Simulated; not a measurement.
**Magnetic state of ScCo2 from several starts**

Wanted: the moments of ScCo2 and the energy of each order that was tried.

Method: LDA; plane-wave spin-polarised DFT, collinear, default PAW files, self-consistent single point.

## (1) The starting structure

The structure is cubic, space group Fd-3m (No. 227). The conventional cell has a = 6.890 Å, b = 6.890 Å, c = 6.890 Å, α = 90.00°, β = 90.00°, γ = 90.00°. Sc has 12 Co at 2.86 Å and 4 Sc at 2.98 Å nearest. Nearest to Co lie 6 Co at 2.44 Å and 6 Sc at 2.86 Å. Farther neighbours are not listed.

## (2) Run 1 (ferro ++++)

The first start has every moment pointing the same way.

Input file input.yaml:

```yaml
crystal:
  lattice:
    - [0.0, 3.445, 3.445]
    - [3.445, 0.0, 3.445]
    - [3.445, 3.445, 0.0]
  atoms:
    - { symbol: Sc, position: [0.0, 0.0, 0.0] }
    - { symbol: Sc, position: [0.25, 0.25, 0.25] }
    - { symbol: Co, position: [0.625, 0.625, 0.625], spin: 2.0 }
    - { symbol: Co, position: [0.125, 0.625, 0.625], spin: 2.0 }
    - { symbol: Co, position: [0.625, 0.625, 0.125], spin: 2.0 }
    - { symbol: Co, position: [0.625, 0.125, 0.625], spin: 2.0 }
magnetization:
  spin_polarized: true
kpoints:
  mp_grid: { grid: [8, 8, 8] }
hamiltonian:
  xc: lda
scf:
  occupations: { method: fermi_dirac, width: 0.05 }
  lower_state_search: "off"
checkpoint:
  write: ground.run
  compress: false
  write_wavefunctions: false
  write_every: 100000
```

On the command line:

```console
> dft run input.yaml --threads 4 --pin off --max-ram 8192MiB --backend cpu --events-out ev --progress --plain --runs-dir out
```

Numbers of over 12 decimals in the logs are rounded to 6 here.

Output:

```text
Engine: dft, aarch64-unknown-linux-gnu
Pseudopotentials: kind: paw
Pseudopotential: Sc, paw, valence charge 11, recommended cutoff 420 eV (normal), Sc.paw
Pseudopotential: Co, paw, valence charge 17, recommended cutoff 420 eV (normal), Co.paw
Functional definition: SPW92
  exchange = slater_x
  correlation = pw_c
Crystal: 6 atoms, lattice volume = 81.771 Å³
Basis set: ecut = 420 eV, 1639 PW (Γ)
Bands: 59, of which v1, the nominal top of the filled ones, is band 45 counted from 1 (44 counted from 0)
Symmetry: 48 space group operations
Space group: Fd-3m (ITA 227), of the structure as read, at distance tolerance 4.3e-5 Å
Magnetic group: BNS 227.128 (UNI 1630), of the structure as read, at distance tolerance 4.3e-5 Å
k-points: 29 of 512
Non-local potential: Sc, projectors of the file, l = 0: 3, l = 1: 2, l = 2: 3, l = 3: 1
Non-local potential: Co, projectors of the file, l = 0: 3, l = 1: 2, l = 2: 3, l = 3: 1
PAW form: soft (Blöchl's): semilocal exchange-correlation on the pseudo side does not see the compensation charge
PAW frozen core: Sc, regenerated for the run's functional, and the local potential with it (the file was generated under x = pbe(κ = 0.804, μ = 0.219515), c = pbe(β = 0.066725))
PAW frozen core: Co, regenerated for the run's functional, and the local potential with it (the file was generated under x = pbe(κ = 0.804, μ = 0.219515), c = pbe(β = 0.066725))
PAW one-centre angular grid: Sc, 590 points (default); XC on 64 Gauss nodes
PAW one-centre angular grid: Co, 590 points (default); XC on 64 Gauss nodes
Initial density: superposition of atomic densities (chi_scale 0.1, normalization cell)
Starting moments: Σ|m| = 8 μB on 4 of 6 sites
Initial wavefunctions: pseudopotential atomic-orbital guess
Functional: x = slater, c = lda
SCF iter   1: F=—  HF=-24432.671538 eV  |F-HF|=—  |Δ(HF+E_count)|=         —  Δρ=9.64e-2 (↑5.26e-2 ↓9.64e-2)  dr2=1.14e1  dr2_m=3.37e0  M=3.958 μB ∫|m|=5.026 μB  β_m=0.30  ethr=3.10e-3  ⟨swp⟩=4.3  Hψ=9822  notcnv=0  defer=4
preconditioner: auto → Kerker (q_TF=auto, 2.772 Å⁻¹)  [metal: Δε(μ)=0.005 eV  Ē_g=10.793 eV  σ=0.050 eV  W_gap=0.03  n_scr=26 (ndim 8)  ℏωp=30.2 eV  f_vac=0.000  D(μ)=7.66/eV (n_scr^D=112)]
spin=Collinear: Kerker preconditioning applied to the charge; magnetization (m = ρ↑ − ρ↓) channel mixes plain (no charge-response kernel on spin).
SCF iter   2: F=—  HF=-24431.917273 eV  |F-HF|=—  |Δ(HF+E_count)|=   7.54e-1  Δρ=6.36e-2 (↑6.36e-2 ↓2.93e-2)  dr2=2.85e0  dr2_m=1.14e0  M=4.201 μB ∫|m|=5.472 μB  β_m=0.30  ethr=3.10e-3  ⟨swp⟩=2.3  Hψ=5136  notcnv=0  defer=280
SCF iter   3: F=—  HF=-24431.581628 eV  |F-HF|=—  |Δ(HF+E_count)|=   3.36e-1  Δρ=4.42e-2 (↑3.25e-2 ↓4.42e-2)  dr2=2.58e0  dr2_m=9.35e-1  M=3.846 μB ∫|m|=5.181 μB  β_m=0.30  ethr=3.10e-3  ⟨swp⟩=2.1  Hψ=4724  notcnv=0  defer=280
SCF iter   4: F=—  HF=-24431.293431 eV  |F-HF|=—  |Δ(HF+E_count)|=   2.88e-1  Δρ=3.11e-2 (↑3.11e-2 ↓1.68e-2)  dr2=1.05e0  dr2_m=2.07e-1  M=4.035 μB ∫|m|=5.665 μB  β_m=0.30  ethr=2.86e-3  ⟨swp⟩=2.4  Hψ=4802  notcnv=0  defer=249
SCF iter   5: F=—  HF=-24431.491636 eV  |F-HF|=—  |Δ(HF+E_count)|=   1.98e-1  Δρ=4.65e-2 (↑1.35e-2 ↓4.65e-2)  dr2=2.51e0  dr2_m=4.80e-1  M=3.597 μB ∫|m|=5.013 μB  β_m=0.30  ethr=1.16e-3  ⟨swp⟩=3.1  Hψ=5672  notcnv=0  defer=247
SCF iter   6: F=—  HF=-24431.298016 eV  |F-HF|=—  |Δ(HF+E_count)|=   1.94e-1  Δρ=1.66e-2 (↑1.66e-2 ↓8.61e-3)  dr2=1.70e-1  dr2_m=1.05e-1  M=3.735 μB ∫|m|=5.339 μB  β_m=1.00  ethr=1.16e-3  ⟨swp⟩=2.2  Hψ=4595  notcnv=0  defer=259
SCF iter   7: F=—  HF=-24431.310778 eV  |F-HF|=—  |Δ(HF+E_count)|=   1.28e-2  Δρ=5.24e-3 (↑2.61e-3 ↓5.24e-3)  dr2=6.02e-3  dr2_m=1.09e-2  M=3.570 μB ∫|m|=5.218 μB  β_m=0.30  ethr=1.89e-4  ⟨swp⟩=2.2  Hψ=4296  notcnv=0  defer=231
SCF iter   8: F=—  HF=-24431.313153 eV  |F-HF|=—  |Δ(HF+E_count)|=   2.38e-3  Δρ=5.01e-3 (↑5.01e-3 ↓2.84e-3)  dr2=9.84e-3  dr2_m=1.10e-2  M=3.541 μB ∫|m|=5.182 μB  β_m=0.30  ethr=6.69e-6  ⟨swp⟩=2.0  Hψ=5015  notcnv=0  defer=231
Mixer restart at iter 8: flushing history
spin-set hold released at iteration 8 (site moments contracting): the magnetisation degrees of freedom join the quasi-Newton model from the next iteration; the mixer history was flushed
SCF iter   9: F=—  HF=-24431.314766 eV  |F-HF|=—  |Δ(HF+E_count)|=   1.61e-3  Δρ=6.49e-3 (↑3.25e-3 ↓6.49e-3)  dr2=5.48e-3  dr2_m=1.76e-2  M=3.485 μB ∫|m|=5.091 μB  β_m=0.65  ethr=6.69e-6  ⟨swp⟩=1.8  Hψ=4145  notcnv=0  defer=231
[...]
Mixer restart at iter 39: flushing history
iteration 39: the SCF's residuals had fallen too slowly under its mixing. It goes on by minimising its free energy, and can end on another state than longer mixing would; under `scf.algorithm: density_mixing` no SCF does so, but by `scf.convergence.dm_fallback`
SCF iter  40: F=—  HF=-24431.331755 eV  |F-HF|=—  |Δ(HF+E_count)|=   3.36e-4  Δρ=5.82e-4 (↑5.82e-4 ↓3.63e-4)  dr2=2.28e-5  dr2_m=1.67e-4  M=2.181 μB ∫|m|=3.222 μB  ethr=3.69e-10  ⟨swp⟩=5.8  Hψ=18165  notcnv=0
SCF iter  41: F=—  HF=-24431.341704 eV  |F-HF|=—  |Δ(HF+E_count)|=   9.95e-3  Δρ=2.55e-3 (↑2.43e-3 ↓2.55e-3)  dr2=2.07e-2  dr2_m=2.91e-5  M=0.035 μB ∫|m|=0.051 μB  ethr=3.69e-10  ⟨swp⟩=5.4  Hψ=17829  notcnv=0
SCF iter  42: F=—  HF=-24431.340440 eV  |F-HF|=—  |Δ(HF+E_count)|=   1.26e-3  Δρ=2.90e-4 (↑1.58e-4 ↓2.90e-4)  dr2=1.10e-4  dr2_m=8.45e-6  M=0.032 μB ∫|m|=0.051 μB  ethr=3.69e-10  ⟨swp⟩=4.1  Hψ=15808  notcnv=0
SCF iter  43: F=—  HF=-24431.340419 eV  |F-HF|=—  |Δ(HF+E_count)|=   2.09e-5  Δρ=2.06e-5 (↑1.28e-5 ↓2.06e-5)  dr2=5.01e-7  dr2_m=7.89e-8  M=0.002 μB ∫|m|=0.004 μB  ethr=3.69e-10  ⟨swp⟩=3.1  Hψ=12461  notcnv=0
SCF iter  44: F=—  HF=-24431.340419 eV  |F-HF|=—  |Δ(HF+E_count)|=   1.83e-8  Δρ=5.33e-6 (↑5.33e-6 ↓5.09e-6)  dr2=2.17e-9  dr2_m=1.88e-8  M=0.002 μB ∫|m|=0.003 μB  ethr=1.11e-10  ⟨swp⟩=1.0  Hψ=8440  notcnv=0
SCF iter  45: F=—  HF=-24431.340419 eV  |F-HF|=—  |Δ(HF+E_count)|=   2.39e-8  Δρ=3.00e-6 (↑2.29e-6 ↓3.00e-6)  dr2=2.70e-10  dr2_m=5.18e-9  M=0.001 μB ∫|m|=0.001 μB  ethr=2.41e-12  ⟨swp⟩=1.0  Hψ=9807  notcnv=0
SCF iter  46: F=—  HF=-24431.340419 eV  |F-HF|=—  |Δ(HF+E_count)|=   6.06e-9  Δρ=4.12e-7 (↑4.12e-7 ↓3.49e-7)  dr2=2.07e-11  dr2_m=9.72e-11  M=0.000 μB ∫|m|=0.000 μB  ethr=1.00e-12  ⟨swp⟩=1.0  Hψ=9094  notcnv=0
SCF iter  47: F=-24431.340419 eV  HF=-24431.340419 eV  |F-HF|=7.28e-12  |Δ(HF+E_count)|=  7.64e-11  Δρ=6.79e-8 (↑3.01e-8 ↓6.79e-8)  dr2=4.64e-12  dr2_m=4.52e-13  M=0.000 μB ∫|m|=0.000 μB  ethr=1.00e-12  ⟨swp⟩=1.0  Hψ=7076  notcnv=0
SCF iter  48: F=-24431.340419 eV  HF=-24431.340419 eV  |F-HF|=3.64e-12  |Δ(HF+E_count)|=  3.64e-12  Δρ=4.04e-8 (↑4.04e-8 ↓2.71e-8)  dr2=9.34e-13  dr2_m=4.77e-13  M=0.000 μB ∫|m|=0.000 μB  ethr=1.00e-12  ⟨swp⟩=1.0  Hψ=7076  notcnv=0
WARN: the starting moments were not kept: the SCF closed with an absolute magnetisation of 1.0e-5 μB, where they sum to 8 μB in size (4 sites). That is at most 0.1 of that sum. Measured as dr2_m measures the in/out step, that magnetisation stands 5.0e-11 eV from none, at or under the dr2_threshold of 1.0e-7 eV: it is no larger than a step whose dr2_m would equal this threshold. The system may hold no moment; this SCF [...]
SCF 1 converged in 48 iterations: F = -24431.340419 eV  dr2 = 9.34e-13
  greatest PAW one-centre occupation: 1.001 electrons in one spin orbital (limit 2), on the Co atom at site 3 (counted from 0), in its partial waves of l = 1
SCF converged after 48 iterations
Stability not told: the lowest value that the SCF's own minimisation read on its close, 1.0e-1 (residual 4.3e-7), is positive but too near zero to vouch for directions that it does not look along: no lower mode is shown, and none is ruled out
Magnetization: 0.0000 μB (45.0000 up, 45.0000 down)
Absolute magnetization: 0.0000 μB (∫|ρ↑−ρ↓|, with the PAW one-centre terms)
Spin contamination: 0.0000 ħ² per cell (⟨S²⟩ above its minimum at these occupations)
Per-site moments (μB) at R_I (Å): [(-6.219086257321659e-7, 1.178283), (-6.219086254950598e-7, 1.178283), (2.1497173788646585e-6, 1.004843), (2.1497173791087954e-6, 1.004843), (2.149717379028122e-6, 1.004843), (2.1497173785241013e-6, 1.004843)]
Free energy (F): -24431.340419 eV
Harris-Foulkes:  -24431.340419 eV  (|F-HF|=3.64e-12)
Internal energy: -24431.284961 eV  (E = F + TS)
E sigma→0 (E₀):  -24431.312690 eV
Entropy (-TS):   -0.055457 eV (-9.243 meV/atom)
Fermi energy:    15.178935 eV
--- Per-component energies (eV) ---
  E_band       = -1371.888773
  E_kinetic    = 2349.932918
  E_local      = -14943.738049  (includes V_loc(G=0)·N_el)
  E_nonlocal   = 2002.187180
  E_hartree    = 6245.184268
  E_xc         = -840.262964
  E_vxc        = -1080.213843  (∫ρ·V_xc dr)
  E_paw        = -7628.050915  (= ΣΔE_a)
  E_vpaw       = -2190.425818  (= ΣTr[D̂ρ^β])
  E_aug_tail   = 0.000182  (compensation charges beyond the density's cutoff)
  E_ewald      = -11618.820427
  E_core_change = 2.282848  (= ΣΔE_core)
  E_smearing   = -0.055457  (= −TS)
  E_closure    = -0.000000  (closes the sum)
  Σ components = -24431.340419   (vs F -24431.340419, Δ=0.00e0)
--- Band table (eV; the first three rows and the last of 58) ---
  k-point 0 ↑: bands = [... 41 lower, 14.8725, 14.8725, 14.8725, 15.1800, 15.1800, 15.1800, 16.0081, 16.0081, ... 10 higher]
  k-point 1 ↑: bands = [... 41 lower, 14.8655, 15.0376, 15.0376, 15.0638, 15.3508, 15.3508, 15.8636, 16.0082, ... 10 higher]
  k-point 2 ↑: bands = [... 41 lower, 14.8220, 14.8485, 15.0302, 15.0302, 15.7459, 15.8094, 15.8094, 16.0081, ... 10 higher]
  k-point 28 ↓: bands = [... 41 lower, 14.2773, 14.4671, 14.4671, 15.1528, 15.1528, 15.7184, 15.7184, 16.8610, ... 10 higher]
```

Elapsed: 94 s, on 4 threads of Arm Neoverse V1, shared host; peak memory 1.2 GiB.

Reading the cycles: dr2 is the Hartree energy of the density residual (eV), the measure of convergence; HF is the Harris–Foulkes estimate of the energy, which meets the free energy F at convergence.

The site moment vanishes on all atoms.

The run ends non-magnetic by the rule used here (no moment over 0.15 μB; the largest is 0.000).

## (3) Order 2, typed as antiferro ++−−

Now an order with opposed moments, at the same cutoff and smearing.

input.yaml, as its differences from that of step 2:

```diff
@@ -10,4 +10,4 @@
     - { symbol: Co, position: [0.125, 0.625, 0.625], spin: 2.0 }
-    - { symbol: Co, position: [0.625, 0.625, 0.125], spin: 2.0 }
-    - { symbol: Co, position: [0.625, 0.125, 0.625], spin: 2.0 }
+    - { symbol: Co, position: [0.625, 0.625, 0.125], spin: -2.0 }
+    - { symbol: Co, position: [0.625, 0.125, 0.625], spin: -2.0 }
 magnetization:
```

Output:

```text
[...]
Crystal: 6 atoms, lattice volume = 81.771 Å³
Basis set: ecut = 420 eV, 1639 PW (Γ)
Bands: 59, of which v1, the nominal top of the filled ones, is band 45 counted from 1 (44 counted from 0)
Symmetry: 8 space group operations
[...]
k-points: 95 of 512
[...]
Starting moments: Σ|m| = 8 μB on 4 of 6 sites
Starting magnetic order: altermagnet, d-wave, planar spin-momentum locking; spin-degenerate planes through Γ normal to [1 -1 1], [1 1 -1] of the run's lattice
[...]
SCF iter   1: F=—  HF=-24432.316601 eV  |F-HF|=—  |Δ(HF+E_count)|=         —  Δρ=9.60e-2 (↑9.60e-2 ↓9.60e-2)  dr2=1.25e1  dr2_m=5.55e0  M=-0.000 μB ∫|m|=4.002 μB  β_m=0.30  ethr=3.10e-3  ⟨swp⟩=3.7  Hψ=32115  notcnv=0  defer=19
[...]
SCF iter  33: F=-24431.340419 eV  HF=-24431.340419 eV  |F-HF|=1.24e-10  |Δ(HF+E_count)|=    0.00e0  Δρ=2.88e-7 (↑2.20e-7 ↓2.88e-7)  dr2=1.50e-10  dr2_m=9.12e-12  M=0.000 μB ∫|m|=0.000 μB  ethr=3.41e-12  ⟨swp⟩=1.0  Hψ=22518  notcnv=0
[...]
SCF 1 converged in 33 iterations: F = -24431.340419 eV  dr2 = 1.50e-10
[...]
SCF converged after 33 iterations
Magnetization: 0.0000 μB (45.0000 up, 45.0000 down)
Absolute magnetization: 0.0000 μB (∫|ρ↑−ρ↓|, with the PAW one-centre terms)
[...]
Per-site moments (μB) at R_I (Å): [(-6.106052325705714e-7, 1.178283), (-6.106052329436454e-7, 1.178283), (2.0986351848816214e-6, 1.004843), (2.0986351844915326e-6, 1.004843), (2.003150191585019e-6, 1.004843), (2.0031501913210683e-6, 1.004843)]
Free energy (F): -24431.340419 eV
[...]
Internal energy: -24431.284961 eV  (E = F + TS)
E sigma→0 (E₀):  -24431.312690 eV
Entropy (-TS):   -0.055457 eV (-9.243 meV/atom)
Fermi energy:    15.178934 eV
[...]
```

It took 49 s on 4 threads; peak memory 0.88 GiB.

The site moment vanishes on all atoms.

The run ends non-magnetic by the rule used here (no moment over 0.15 μB; the largest is 0.000).

## (4) Summary of results

```
lowest state found        : non-magnetic
starts that kept a moment : 0 of 2
```

In words: None of the 2 starts keeps a moment, so these runs find no magnetism at this level; orders in larger cells may still exist. The runs' energies spread over under 0.001 meV an atom.

Caveats: Only free energies at a smearing of 0.05 eV are compared; with states at the Fermi level the differences shift at zero width. Only 1 distinct collinear end states were compared; further patterns, canted and longer-period orders are not in the ranking. The cell is a database entry; whether it is the phase that this substance takes at low temperature was not checked, so the results belong to this structure alone. The program's own search for lower states was off in the run that this rests on.

[Logs and program files are shortened in this print: banners, set-up blocks, solver, clock and traceback lines can be left out without a mark of their own.]

[Logs are printed without paths, hosts, clocks, repeated set-up lines and the standing remarks that a program may print on its own settings, such as how far it seeks lower states.]

[Hosts, paths, dates, database ids (printed as entryN), source tags and the programs' standing remarks are cut or masked in the printed files.]

[Where a cell is said to come from a database of computed structures, the database is the Materials Project.]
